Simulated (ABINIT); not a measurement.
**Cl (Cmce): a self-consistent loop beyond G0W0, cycle by cycle**

Aim: iterate the self-energy on Cl (Cmce) and follow the gap from cycle to cycle.

Program: ABINIT 10.8.3. Level of theory: PBE and many-body steps on it, plane waves. Results are calculated unless marked as measured.

### 1. The structure

The structure is orthorhombic, space group Cmce (No. 64). Conventional cell: a = 6.290 Å, b = 4.500 Å, c = 8.210 Å, α = 90.00°, β = 90.00°, γ = 90.00°. Nearest to Cl lie 1 Cl at 2.02 Å.

As a file:

```cif
data_structure
_symmetry_space_group_name_H-M 'P 1'
_symmetry_Int_Tables_number 1
_cell_length_a 3.8670
_cell_length_b 3.8670
_cell_length_c 8.2100
_cell_angle_alpha 90.000
_cell_angle_beta 90.000
_cell_angle_gamma 71.161
_cell_volume 116.19
loop_
_atom_site_label
_atom_site_type_symbol
_atom_site_fract_x
_atom_site_fract_y
_atom_site_fract_z
_atom_site_occupancy
Cl1 Cl 0.87000 0.13000 0.10000 1
Cl2 Cl 0.63000 0.37000 0.60000 1
Cl3 Cl 0.13000 0.87000 0.90000 1
Cl4 Cl 0.37000 0.63000 0.40000 1
```

The cell and positions come from the Crystallography Open Database and are kept as given unless a step says otherwise.

### 2. Empty states on the mesh, 4×4×2 mesh, 111 bands

This step: ABINIT 10.8.3; DFT, PBE, plane waves, norm-conserving pseudopotentials.

The sums over transitions need many empty states on a uniform mesh; this step solves for them.

run.abi reads:

```
acell 3*1.0 Angstrom
rprim 
  3.145000000000 -2.250000000000 0.000000000000
  3.145000000000 2.250000000000 0.000000000000
  0.000000000000 0.000000000000 8.210000000000
ntypat 1
znucl 17
natom 4
typat 1 1 1 1
xred 
  0.870000000000 0.130000000000 0.100000000000
  0.630000000000 0.370000000000 0.600000000000
  0.130000000000 0.870000000000 0.900000000000
  0.370000000000 0.630000000000 0.400000000000
pp_dirpath "pseudos"
pseudos "Cl.upf"
ecut 25
ngkpt 4 4 2
nshiftk 1
shiftk 0 0 0
kptopt 1
chksymbreak 0
iscf -2
irdden 1
istwfk *1
nband 111
nbdbuf 10
tolwfr 1e-09
nstep 60
prtvol 0
indata_prefix "in"
outdata_prefix "out"
tmpdata_prefix "tmp"
```

Command:

```console
$ OMP_NUM_THREADS=1 mpirun -n 4 abinit run.abi > log
```

Numbers of over 12 decimals in the logs are rounded to 6 here.

The program printed:

```text
.Version 10.8.3 of ABINIT. v10.8.2 released Aug 2026.

 Symmetries : space group Cm c a (# 64); Bravais oC (1-face-center ortho.)
[... echo of the input left out ...]
== DATASET  1 ==================================================================
-   mpi_nproc: 4, omp_nthreads: 1 (-1 if OMP is not activated)

--- !DatasetInfo
iteration_state: {dtset: 1, }
dimensions: {natom: 4, nkpt: 14, mband: 111, nsppol: 1, nspinor: 1, nspden: 1, mpw: 4726, }
cutoff_energies: {ecut:  25.0, pawecutdg:  -1.0, }
[...]
1.48100    1.53866    1.54060    1.54433    1.55707    1.56311    1.56991    1.57106
   1.58904    1.58996    1.59901    1.59923    1.60042    1.60063    1.63677    1.63964
   1.64306    1.65242    1.67894    1.68372    1.70064    1.70793    1.71910
 prteigrs : prtvol=0 or 1, do not print more k-points.

== END DATASET(S) ==============================================================
================================================================================

 -outvars: echo values of variables after computation  --------
            nband         111
             nkpt          14
          spgroup          64
 [... the other variables as echoed above ...]

 Calculation completed.
```

The job ended after 91 s (4 MPI ranks of Intel Xeon Platinum 8259CL at 2.50GHz (Skylake/Cascade Lake), shared host; peak memory 0.42 GiB).

Numbers from this step:

| Item | Value |
| --- | --- |
| gap | 2.469 eV |
| k of the valence top | 0.5, 0.5, 0 |
| k of the conduction bottom | 0, 0, 0 |
| least direct gap | 2.525 eV |
| k points computed | 14 |
| lowest point of the top converged band, above the valence top | 43.76 eV |

On this mesh the gap is 2.469 eV.

The density comes from a self-consistent run that is not shown.

### 3. Screening, 4×4×2 mesh, 101 bands, screening to 108.8 eV

The RPA dielectric matrix is built and inverted for each q.

This step: RPA screening on PBE, plane waves, norm-conserving pseudopotentials.

run.abi, as its differences from that of step 2:

```diff
@@ -22,10 +22,11 @@
 chksymbreak 0
-iscf -2
-irdden 1
 istwfk *1
-nband 111
-nbdbuf 10
-tolwfr 1e-09
-nstep 60
-prtvol 0
+occopt 1
+irdwfk 1
+optdriver 3
+nband 101
+ecuteps 4
+inclvkb 2
+awtr 1
+symchi 1
 indata_prefix "in"
```

The program printed:

```text
.Version 10.8.3 of ABINIT. v10.8.2 released Aug 2026.

 Symmetries : space group Cm c a (# 64); Bravais oC (1-face-center ortho.)
[... echo of the input left out ...]
== DATASET  1 ==================================================================
-   mpi_nproc: 4, omp_nthreads: 1 (-1 if OMP is not activated)

--- !DatasetInfo
iteration_state: {dtset: 1, }
dimensions: {natom: 4, nkpt: 14, mband: 101, nsppol: 1, nspinor: 1, nspden: 1, mpw: 4726, }
cutoff_energies: {ecut:  25.0, pawecutdg:  -1.0, }
electrons: {nelect:   2.80000000E+01, charge:   0.00000000E+00, occopt:   1.00000000E+00, tsmear:   1.00000000E-02, }

 SCREENING: Calculation of the susceptibility and dielectric matrices

 Based on a program developped by R.W. Godby, V. Olevano, G. Onida, and L. Reining.
 Incorporated in ABINIT by V. Olevano, G.-M. Rignanese, and M. Torrent.
.Using double precision arithmetic ; gwpc =  8

[... cell and pseudopotentials left out ...]
--------------------------------------------------------------------------------

 ==== K-mesh for the wavefunctions ====
 Number of points in the irreducible wedge :    14
[... list of points left out ...]
 Together with  8 symmetry operations and time-reversal symmetry
 yields    32 points in the full Brillouin Zone.

 ==== Q-mesh for the screening function ====
 Number of points in the irreducible wedge :    14
[... list of points left out ...]
 Together with  8 symmetry operations and time-reversal symmetry
 yields    32 points in the full Brillouin Zone.

 setmesh: FFT mesh size selected  =    24x   24x   50
          total number of points  =        28800

 vcoul_init : cutoff-mode = AUXILIARY_FUNCTION
 q-points for optical limit:   1
     1)      0.000010    0.000020    0.000030

- screening: taking advantage of time-reversal symmetry
- Maximum band index for partially occupied states nbvw = 14
- Remaining bands to be divided among processors   nbcw = 87
- Number of bands treated by each node ~21

 Number of electrons calculated from density =   28.0000; Expected =   28.0000
 average of density, n =  0.035710
 r_s =    1.8838
 omega_plasma =   18.2284 [eV]

 calculating chi0 at frequencies [eV] :
  1    0.000000E+00    0.000000E+00
  2    0.000000E+00    1.822838E+01

--------------------------------------------------------------------------------
  q-point number  1        q = ( 0.000000, 0.000000, 0.000000) [r.l.u.]
--------------------------------------------------------------------------------
[... chi0 elements left out ...]
 For q-point:  0.000010 0.000020 0.000030
  dielectric constant =   2.8165
  dielectric constant without local fields =   3.4583

  Average fulfillment of the sum rule on Im[epsilon] for q-point    1 :     66.23  [%]
[... wings left out ...]
  q-point number  2        q = ( 0.250000, 0.000000, 0.000000) [r.l.u.]
--------------------------------------------------------------------------------
[... chi0 elements left out ...]
  Average fulfillment of the sum rule on Im[epsilon] for q-point    2 :     71.29  [%]

 [... 12 further q-points ...]
```

Run time: 2.2 min. Hardware: 4 MPI ranks; peak memory 1.4 GiB; 8.6 min of CPU time.

This step gave:

```
ε∞ with local fields, on this mesh, along the program's q direction : 2.817
the same without local fields                                       : 3.458
plasma frequency                                                    : 18.23 eV
plane waves in the screening matrix                                 : 299
```

Local fields lower ε∞ by 19 %. On a Γ-centred mesh this coarse the value itself is usually too large, while a short band sum pulls it down.

### 4. G0W0

The self-energy is evaluated for the states that the input lists, and the levels follow from it, in one-shot runs by the linearised quasiparticle equation.

This step: G0W0 on PBE, plane waves, norm-conserving pseudopotentials.

run.abi, as its differences from that of step 3:

```diff
@@ -25,8 +25,17 @@
 irdwfk 1
-optdriver 3
+optdriver 4
 nband 101
+gwcalctyp 0
+ecutsigx 25
+symsigma 1
+nkptgw 2
+kptgw 
+  0.5000000000 0.5000000000 0.0000000000
+  0.0000000000 0.0000000000 0.0000000000
+bdgw 
+  13 16
+  13 16
 ecuteps 4
-inclvkb 2
-awtr 1
-symchi 1
+irdscr 1
+ppmodel 1
 indata_prefix "in"
```

The program printed:

```text
.Version 10.8.3 of ABINIT. v10.8.2 released Aug 2026.

 Symmetries : space group Cm c a (# 64); Bravais oC (1-face-center ortho.)
[... echo of the input left out ...]
== DATASET  1 ==================================================================
-   mpi_nproc: 4, omp_nthreads: 1 (-1 if OMP is not activated)

--- !DatasetInfo
iteration_state: {dtset: 1, }
dimensions: {natom: 4, nkpt: 14, mband: 101, nsppol: 1, nspinor: 1, nspden: 1, mpw: 4726, }
cutoff_energies: {ecut:  25.0, pawecutdg:  -1.0, }
electrons: {nelect:   2.80000000E+01, charge:   0.00000000E+00, occopt:   1.00000000E+00, tsmear:   1.00000000E-02, }

 SIGMA: Calculation of the GW corrections

 Based on a program developped by R.W. Godby, V. Olevano, G. Onida, and L. Reining.
 Incorporated in ABINIT by V. Olevano, G.-M. Rignanese, and M. Torrent.
.Using double precision arithmetic ; gwpc =  8

[... cell and pseudopotentials left out ...]
--------------------------------------------------------------------------------

 ==== K-mesh for the wavefunctions ====
 Number of points in the irreducible wedge :    14
[... list of points left out ...]
 Together with  8 symmetry operations and time-reversal symmetry
 yields    32 points in the full Brillouin Zone.

 ==== Q-mesh for screening function ====
 Number of points in the irreducible wedge :    14
[... list of points left out ...]
 Together with  8 symmetry operations and time-reversal symmetry
 yields    32 points in the full Brillouin Zone.

 vcoul_init : cutoff-mode = AUXILIARY_FUNCTION
 q-points for optical limit:   1
     1)      0.000010    0.000020    0.000030
 setmesh: FFT mesh size selected  =    36x   36x   72
          total number of points  =        93312

 Number of electrons calculated from density =   28.0000; Expected =   28.0000
 average of density, n =  0.035710
 r_s =    1.8838
 omega_plasma =   18.2284 [eV]

 === KS Band Gaps ===
  >>>> For spin  1
   Minimum direct gap =   2.5251 [eV], located at k-point      :   0.0000  0.0000  0.0000
   Fundamental gap    =   2.4691 [eV], Top of valence bands at :   0.5000  0.5000  0.0000
                                       Bottom of conduction at :   0.0000  0.0000  0.0000
 SIGMA fundamental parameters:
 PLASMON POLE MODEL  1
 number of plane-waves for SigmaX                 4675
 number of plane-waves for SigmaC and W            299
 number of plane-waves for wavefunctions          4675
 number of bands                                   101
 number of independent spin polarizations            1
 number of spinorial components                      1
 number of k-points in IBZ                          14
 number of q-points in IBZ                          14
 number of symmetry operations                       8
 number of k-points in BZ                           32
 number of q-points in BZ                           32
 number of frequencies for dSigma/dE                 9
 frequency step for dSigma/dE [eV]                0.25
 number of omega for Sigma on real axis              0
 max omega for Sigma on real axis  [eV]           0.00
 zcut for avoiding poles [eV]                     0.10

 EPSILON^-1 parameters (SCR file):
 dimension of the eps^-1 matrix on file            299
 dimension of the eps^-1 matrix used               299
 number of plane-waves for wavefunctions          4675
 number of bands                                   101
 number of q-points in IBZ                          14
 number of frequencies                               2
 number of real frequencies                          1
 number of imag frequencies                          1

 matrix elements of self-energy operator (all in [eV])

 Perturbative Calculation

--- !SelfEnergy_ee
iteration_state: {dtset: 1, }
kpoint     : [   0.500,    0.500,    0.000, ]
spin       : 1
KS_gap     :    2.546
QP_gap     :    5.775
Delta_QP_KS:    3.229
data: !SigmaeeData |
     Band     E0 <VxcDFT>   SigX SigC(E0)      Z dSigC/dE  Sig(E)    E-E0       E
       13  -1.186 -14.321 -18.741   2.716   0.790  -0.265 -15.668  -1.347  -2.533
       14  -0.824 -14.674 -19.122   2.694   0.793  -0.260 -16.066  -1.392  -2.216
       15   1.722 -14.106  -8.998  -2.797   0.795  -0.258 -12.269   1.837   3.560
       16   1.912 -14.243  -9.064  -2.811   0.793  -0.261 -12.365   1.878   3.790

--- !SelfEnergy_ee
iteration_state: {dtset: 1, }
kpoint     : [   0.000,    0.000,    0.000, ]
spin       : 1
KS_gap     :    2.525
QP_gap     :    5.688
Delta_QP_KS:    3.163
data: !SigmaeeData |
     Band     E0 <VxcDFT>   SigX SigC(E0)      Z dSigC/dE  Sig(E)    E-E0       E
       13  -0.970 -14.511 -19.022   2.721   0.793  -0.262 -15.930  -1.419  -2.389
       14  -0.880 -14.708 -19.184   2.726   0.792  -0.262 -16.095  -1.387  -2.267
       15   1.645 -13.980  -8.981  -2.771   0.797  -0.255 -12.204   1.776   3.421
       16   2.208 -14.626  -9.222  -2.936   0.789  -0.267 -12.679   1.948   4.155

== END DATASET(S) ==============================================================
================================================================================

 -outvars: echo values of variables after computation  --------
           etotal      0.0000000000E+00
            nband         101
             nkpt          14
          spgroup          64
 [... the other variables as echoed above ...]

 Calculation completed.
```

Wall time 21 s (4 MPI ranks); peak memory 1.4 GiB.

Numbers from this step:

```yaml
g0w0_gap_on_the_points_computed: 5.637 eV
starting_gap_on_the_mesh: 2.469 eV
k_of_the_valence_top: 0.5, 0.5, 0
k_of_the_conduction_bottom: 0, 0, 0
z_at_the_valence_top: 0.793
z_at_the_conduction_bottom: 0.797
least_direct_g0w0_gap_on_the_computed_points: 5.688 eV
```

The gap on the mesh goes from 2.47 eV to 5.64 eV, a correction of +3.17 eV.

### 5. QSGW, cycle 1

This step: QSGW on PBE, plane waves, norm-conserving pseudopotentials.

run.abi, as its differences from that of step 4:

```diff
@@ -27,12 +27,36 @@
 nband 101
-gwcalctyp 0
+gwcalctyp 28
 ecutsigx 25
-symsigma 1
-nkptgw 2
+symsigma 0
+nkptgw 14
 kptgw 
+  0.0000000000 0.0000000000 0.0000000000
+  0.2500000000 0.0000000000 0.0000000000
+  0.5000000000 0.0000000000 0.0000000000
+  0.2500000000 0.2500000000 0.0000000000
+  0.5000000000 0.2500000000 0.0000000000
+  -0.2500000000 0.2500000000 0.0000000000
   0.5000000000 0.5000000000 0.0000000000
-  0.0000000000 0.0000000000 0.0000000000
+  0.0000000000 0.0000000000 0.5000000000
+  0.2500000000 0.0000000000 0.5000000000
+  0.5000000000 0.0000000000 0.5000000000
+  0.2500000000 0.2500000000 0.5000000000
+  0.5000000000 0.2500000000 0.5000000000
+  -0.2500000000 0.2500000000 0.5000000000
+  0.5000000000 0.5000000000 0.5000000000
 bdgw 
-  13 16
-  13 16
+  5 20
+  5 20
+  5 20
+  5 20
+  5 20
+  5 20
+  5 20
+  5 20
+  5 20
+  5 20
+  5 20
+  5 20
+  5 20
+  5 20
 ecuteps 4
@@ -40,2 +64,3 @@
 ppmodel 1
+rhoqpmix 0.3
 indata_prefix "in"
```

The program printed:

```text
.Version 10.8.3 of ABINIT. v10.8.2 released Aug 2026.

 Symmetries : space group Cm c a (# 64); Bravais oC (1-face-center ortho.)
[... echo of the input left out ...]
== DATASET  1 ==================================================================
-   mpi_nproc: 4, omp_nthreads: 1 (-1 if OMP is not activated)

--- !DatasetInfo
iteration_state: {dtset: 1, }
dimensions: {natom: 4, nkpt: 14, mband: 101, nsppol: 1, nspinor: 1, nspden: 1, mpw: 4726, }
cutoff_energies: {ecut:  25.0, pawecutdg:  -1.0, }
electrons: {nelect:   2.80000000E+01, charge:   0.00000000E+00, occopt:   1.00000000E+00, tsmear:   1.00000000E-02, }

 SIGMA: Calculation of the GW corrections

 Based on a program developped by R.W. Godby, V. Olevano, G. Onida, and L. Reining.
 Incorporated in ABINIT by V. Olevano, G.-M. Rignanese, and M. Torrent.
.Using double precision arithmetic ; gwpc =  8

[... cell and pseudopotentials left out ...]
--------------------------------------------------------------------------------

 ==== K-mesh for the wavefunctions ====
 Number of points in the irreducible wedge :    14
[... list of points left out ...]
 Together with  8 symmetry operations and time-reversal symmetry
 yields    32 points in the full Brillouin Zone.

 ==== Q-mesh for screening function ====
 Number of points in the irreducible wedge :    14
[... list of points left out ...]
 Together with  8 symmetry operations and time-reversal symmetry
 yields    32 points in the full Brillouin Zone.

 vcoul_init : cutoff-mode = AUXILIARY_FUNCTION
 q-points for optical limit:   1
     1)      0.000010    0.000020    0.000030
 setmesh: FFT mesh size selected  =    36x   36x   72
          total number of points  =        93312

 Number of electrons calculated from density =   28.0000; Expected =   28.0000
[...]
spin       : 1
KS_gap     :    2.832
QP_gap     :    6.805
Delta_QP_KS:    3.972
data: !SigmaeeData |
     Band     E_DFT   <VxcDFT>   E(N-1)  <Hhartree>   SigX  SigC[E(N-1)]    Z     dSigC/dE  Sig[E(N)]  DeltaE  E(N)_pert E(N)_diago
[...]
--- !SelfEnergy_ee
iteration_state: {dtset: 1, }
kpoint     : [   0.500,    0.500,    0.500, ]
spin       : 1
KS_gap     :    3.032
QP_gap     :    7.146
Delta_QP_KS:    4.114
data: !SigmaeeData |
     Band     E_DFT   <VxcDFT>   E(N-1)  <Hhartree>   SigX  SigC[E(N-1)]    Z     dSigC/dE  Sig[E(N)]  DeltaE  E(N)_pert E(N)_diago
[...]
19     9.008    -8.922     9.008    17.930    -4.230    -3.279     1.000     0.000    -7.509     1.413    10.421    10.423
       20     9.008    -8.922     9.008    17.930    -4.230    -3.279     1.000     0.000    -7.509     1.413    10.421    10.424

 New Fermi energy :        2.592274E-02 Ha ,    7.053936E-01 eV

 === QP Band Gaps ===
  >>>> For spin  1
   Minimum direct gap =   6.5084 [eV], located at k-point      :   0.0000  0.0000  0.0000
   Fundamental gap    =   6.3167 [eV], Top of valence bands at :   0.5000  0.0000  0.5000
                                       Bottom of conduction at :   0.2500  0.0000  0.0000

 writing QP data on file : out_QPS

 Convergence of QP corrections
 >>>>> For spin  1 <<<<<
.  kptgw no:  1; Maximum DeltaE = (  -1.706   0.000) for band index: 12
.  kptgw no:  2; Maximum DeltaE = (  -1.652   0.000) for band index: 12
.  kptgw no:  3; Maximum DeltaE = (  -1.740   0.000) for band index: 11
[...]
.  kptgw no: 13; Maximum DeltaE = (  -1.799   0.000) for band index: 11
.  kptgw no: 14; Maximum DeltaE = (  -1.743   0.000) for band index: 12

== END DATASET(S) ==============================================================
================================================================================

 -outvars: echo values of variables after computation  --------
           etotal      0.0000000000E+00
            nband         101
             nkpt          14
          spgroup          64
 [... the other variables as echoed above ...]

 Calculation completed.
```

Wall time 10 min (4 MPI ranks); peak memory 2.3 GiB.

Numbers from this step:

| Property | Result |
| --- | --- |
| quasiparticle gap on the mesh | 6.317 eV |
| gap of the density functional on the mesh | 2.469 eV |
| k of the valence top | 0.5, 0, 0.5 |
| k of the conduction bottom | 0.25, 0, 0 |
| Z at the valence top | 1 |
| Z at the conduction bottom | 1 |
| least direct quasiparticle gap on the computed points | 6.508 eV |

Against G0W0 in ABINIT (4×4×2 mesh, 101 bands, screening to 108.8 eV, Godby-Needs plasmon pole), the gap moves by +0.680 eV.

[end of part 1 of 3]

[Paths, hosts, dates, memory and timing lines, banners, echoed tables and standing remarks are left out of the program output.]

[Logs are printed without paths, hosts, clocks, repeated set-up lines and the standing remarks that a program may print on its own settings, such as how far it seeks lower states.]

[Runs of the session that timed out or met a known fault of the program may be left out.]

[Hosts, paths, dates, database ids (printed as entryN), source tags and the programs' standing remarks are cut or masked in the printed files.]

[G0W0 gaps are taken among the corrected bands and points alone; a level outside them can change the order at an edge.]

[Where the unnamed code stands beside ABINIT at settings called matched, ABINIT's density can come from a denser mesh and the files from another edition; pairs whose starting gaps differed by over 0.03 eV were left out, so agreement reads better than it is.]
